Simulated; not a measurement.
# The vacancy V_Li in Li2Se (Fm-3m) at charge −1

One charge state (−1) of a vacancy in Li2Se (Fm-3m), run in a cell of 384 host atoms with 1 Li taken out.

Calculated with an electronic-structure code; plane-wave PAW DFT, PBE; relaxation and single points of a defect supercell at fixed charge in a uniform background.

Report form: the programs' logs are mostly left out.

### Step 1. Set-up

The cell holds 383 atoms: 255 Li and 128 Se. Its edges and angles: a = 20.806 Å, b = 20.806 Å, c = 20.806 Å, α = 109.5°, β = 109.5°, γ = 109.5°. It derives from Li2Se (space group Fm-3m). Nearest the centre at fractional (0.500, 0.500, 0.625): Se189 at 2.60 Å, Se373 at 2.60 Å, Se276 at 2.60 Å, Se368 at 2.60 Å, Li357 at 3.00 Å, Li260 at 3.00 Å, Li356 at 3.00 Å, Li173 at 3.00 Å. The cell carries charge −1.

The host's dielectric constants go in as inputs: 4.40 for the electrons alone, 8.24 with the ions, computed on the host (DFPT, PBEsol).

The cell's shortest repeat is 20.8 Å.

### Step 2. The atoms on their starting sites, PBE

The cell holds 1 electron more than the neutral one, with a uniform background that keeps it neutral on the whole.

qm1.ideal/input.yaml

```yaml
crystal:
  lattice:
    - [-6.00612139, 6.00612139, 6.00612139]
    - [6.00612139, -6.00612139, 6.00612139]
    - [6.00612139, 6.00612139, -6.00612139]
  atoms:
    - { symbol: Li, position: [0.0, 0.0, 0.25] }
    - { symbol: Li, position: [0.0, 0.25, 0.0] }
    - { symbol: Li, position: [0.0, 0.5, 0.75] }
    - { symbol: Li, position: [0.0, 0.75, 0.5] }
    - { symbol: Li, position: [0.25, 0.0, 0.0] }
    - { symbol: Li, position: [0.25, 0.25, 0.75] }
    - { symbol: Li, position: [0.25, 0.5, 0.5] }
    - { symbol: Li, position: [0.25, 0.75, 0.25] }
[... 36 atom lines left out ...]
    - { symbol: Se, position: [0.75, 0.0, 0.25] }
    - { symbol: Se, position: [0.75, 0.25, 0.0] }
    - { symbol: Se, position: [0.75, 0.5, 0.75] }
    - { symbol: Se, position: [0.75, 0.75, 0.5] }
  supercell: [2, 2, 2]
  defects: [{ vacancy: 336 }]
total_charge: -1
basis:
  ecutwfc: 420
  xc_grid: 2
hamiltonian:
  xc: pbe
kpoints:
  mp_grid: { grid: [1, 1, 1] }
scf:
  occupations: { method: fermi_dirac, width: 0.01 }
  max_iter: 80
output:
  forces: true
  charged_corrections:
    epsilon: 4.4
    static_epsilon: 8.24
    defect_position: [0.5, 0.5, 0.625]
  eigenvalues: true
checkpoint:
  write: "../qm1.ideal.run"
  compress: false
  write_wavefunctions: false
  write_every: 100000
```

Started as:

```console
$ dft run input.yaml --threads 32 --pin off --max-ram 84787MiB --backend cuda --events-out ev --progress --plain --runs-dir out --max-vram 78GiB
```

Wall time 7 s (1 × NVIDIA GB200 with 32 threads of Arm Neoverse V2, shared host); peak memory 2.4 GiB; 17 s of CPU time.

### Step 3. Geometry

Random displacements of about 0.05 Å break the site symmetry at the start, so that the relaxation can reach a distorted minimum if there is one.

qm1.relax/input.yaml, as its differences from qm1.ideal/input.yaml of step 2:

```diff
@@ -65,3 +65,3 @@
 scf:
-  occupations: { method: fermi_dirac, width: 0.01 }
+  occupations: { method: fixed }
   max_iter: 80
@@ -73,7 +73,10 @@
     defect_position: [0.5, 0.5, 0.625]
-  eigenvalues: true
+relax:
+  f_tol: 0.02
+  max_steps: 60
+  random_displacement: { amplitude: 0.05, seed: 25 }
 checkpoint:
-  write: "../qm1.ideal.run"
+  write: "../qm1.relax.run"
   compress: false
-  write_wavefunctions: false
+  write_wavefunctions: true
   write_every: 100000
```

It took 18 s on 1 × NVIDIA GB200 with 32 threads; peak memory 7.2 GiB; 48 s of CPU time.

Relaxation path:

```csv
step,energy less that of the first step (eV),largest force component (eV/Å)
1,0.0000,0.4863
2,-1.7338,0.2210
3,-1.9553,0.0182
4,-1.9553,0.0181
```

The atoms that moved most (Å, from the sites as typed, ahead of the random displacement):

```csv
atom,dx,dy,dz,length
Li173,-0.004,0.195,-0.003,0.195
Li357,-0.001,-0.001,-0.191,0.191
Li80,-0.002,0.000,0.190,0.190
Li353,-0.190,0.000,0.001,0.190
Li356,-0.001,-0.187,0.002,0.187
Li260,0.186,0.003,0.005,0.187
Se368,-0.068,-0.066,0.068,0.117
Se189,0.067,-0.064,-0.067,0.114
```

The largest force component ends at 0.0181 eV/Å, within the tolerance of 0.02 eV/Å. The energy fell by 1.96 eV, counted from the randomly displaced start.

Neighbours of the ideal centre at the end:

```csv
atom,distance (Å)
Se373,2.712
Se276,2.713
Se189,2.714
Se368,2.717
Li173,2.807
Li353,2.812
Li357,2.812
Li80,2.813
Li356,2.816
Li260,2.818
```

### Step 4. Levels and charges at this geometry

The energy is taken again at one point at (¼, ¼, ¼), on the same structure. This run also reports how far each state near the gap is spread.

The sampling is now one point at (¼, ¼, ¼).

qm1.quarter/input.yaml

```yaml
crystal:
  checkpoint: "../qm1.relax.run"
  host: checkpoint
total_charge: -1
basis:
  ecutwfc: 420
  xc_grid: 2
hamiltonian:
  xc: pbe
kpoints:
  mp_grid: { grid: [1, 1, 1], shift: [0.25, 0.25, 0.25] }
scf:
  occupations: { method: fermi_dirac, width: 0.01 }
  max_iter: 80
output:
  forces: true
  charged_corrections:
    epsilon: 4.4
    static_epsilon: 8.24
    defect_position: [0.5, 0.5, 0.625]
  eigenvalues: true
  eigenstates: { localisation: true }
checkpoint:
  read: "../qm1.relax.run"
  write: "../qm1.quarter.run"
  compress: false
  write_wavefunctions: false
  write_every: 100000
```

The job ended after 30 s (1 × NVIDIA GB200 with 32 threads; peak memory 7.1 GiB; 8.1 min of CPU time).

Under PBE at one point at (¼, ¼, ¼) the largest force component on this structure is 0.02 eV/Å.

States next to the filling edge at the first k-point, on the run's own zero (eigenstates.tsv). The participation number counts the atoms that a state is spread over, of 383; bands count from 0.

```csv
spin,band,energy (eV),occupation,participation,largest share on,share
both,1401,3.281,2.00,175.6,Se144,0.01
both,1402,3.284,2.00,173.5,Se190,0.01
both,1403,3.284,2.00,172.9,Se370,0.01
both,1404,3.381,2.00,48.2,Se189,0.09
both,1405,3.382,2.00,47.4,Se373,0.10
both,1406,3.384,2.00,43.8,Se276,0.11
both,1407,6.809,0.00,280.1,Li97,0.01
both,1408,6.811,0.00,307.0,Li201,0.01
both,1409,6.811,0.00,313.2,Li207,0.01
both,1410,6.813,0.00,286.5,Li114,0.01
both,1411,6.814,0.00,289.1,Li213,0.01
```

Under PBE at one point at (¼, ¼, ¼), the highest filled state is spread over 44 of 383 atoms, and the lowest empty one, 3.43 eV above it, is spread over 280 of 383 atoms.

From the caveats of place-levels on the PBE run of this state at one point at (¼, ¼, ¼), each cut to its opening words:

- charge −1: how wide its charge is, is not read beside other atoms or cores, and a band state would take no correction

### Step 5. Outcome

| Quantity | Value |
| --- | --- |
| charge | −1 |
| total moment | none, the run has no spin polarisation |
| energy gained in the first finished relaxation of this state as set up | 1.96 eV, from the randomly displaced start |
| largest displacement from the ideal sites | 0.20 Å |
| atoms nearest to the centre | Se 2.71, Se 2.71, Se 2.71, Se 2.72, Li 2.81, Li 2.81, Li 2.81, Li 2.81, Li 2.82, Li 2.82 Å |
| correction by place-levels, image charge and alignment (PBE) | 0.15 eV |
| highest filled state at the first k-point | spread over 44 of 383 atoms |
| lowest empty state at the first k-point | 3.43 eV above it, spread over 280 of 383 atoms |

In words: At charge −1 the cell relaxes by 1.96 eV from its start (a figure that depends in part on that start) in its first finished relaxation; after the last one (PBE) atoms stand up to 0.20 Å from the ideal sites; at the first k-point the highest filled state is spread over 44 of 383 atoms and the lowest empty one lies 3.43 eV above it. place-levels (PBE) holds charge −1 at 0 μB, and puts (0/−1) at 0.13 eV above the valence top, with a gap of 2.98 eV. Counted from the ideal sites, the relaxation gains 0.40 eV. Under PBE, the energy fell by 1.955 eV from the randomly displaced start; against the sites as typed, Li173 ends farthest off, by 0.20 Å. Keep in mind: one k-point off the zone centre stands for the whole zone; PBE makes the gap too small and tends to spread out bound carriers.

[Logs are printed without paths, hosts, clocks, repeated set-up lines and the standing remarks that a program may print on its own settings, such as how far it seeks lower states.]

[Hosts, paths, dates, database ids (printed as entryN), source tags and the programs' standing remarks are cut or masked in the printed files.]

[A defect's name tells the site on which it was built; relaxed atoms can leave that site.]

[For some hosts the program warned that the k-mesh of the response run may be too coarse for force constants and the static dielectric constant; such warnings are not shown here.]
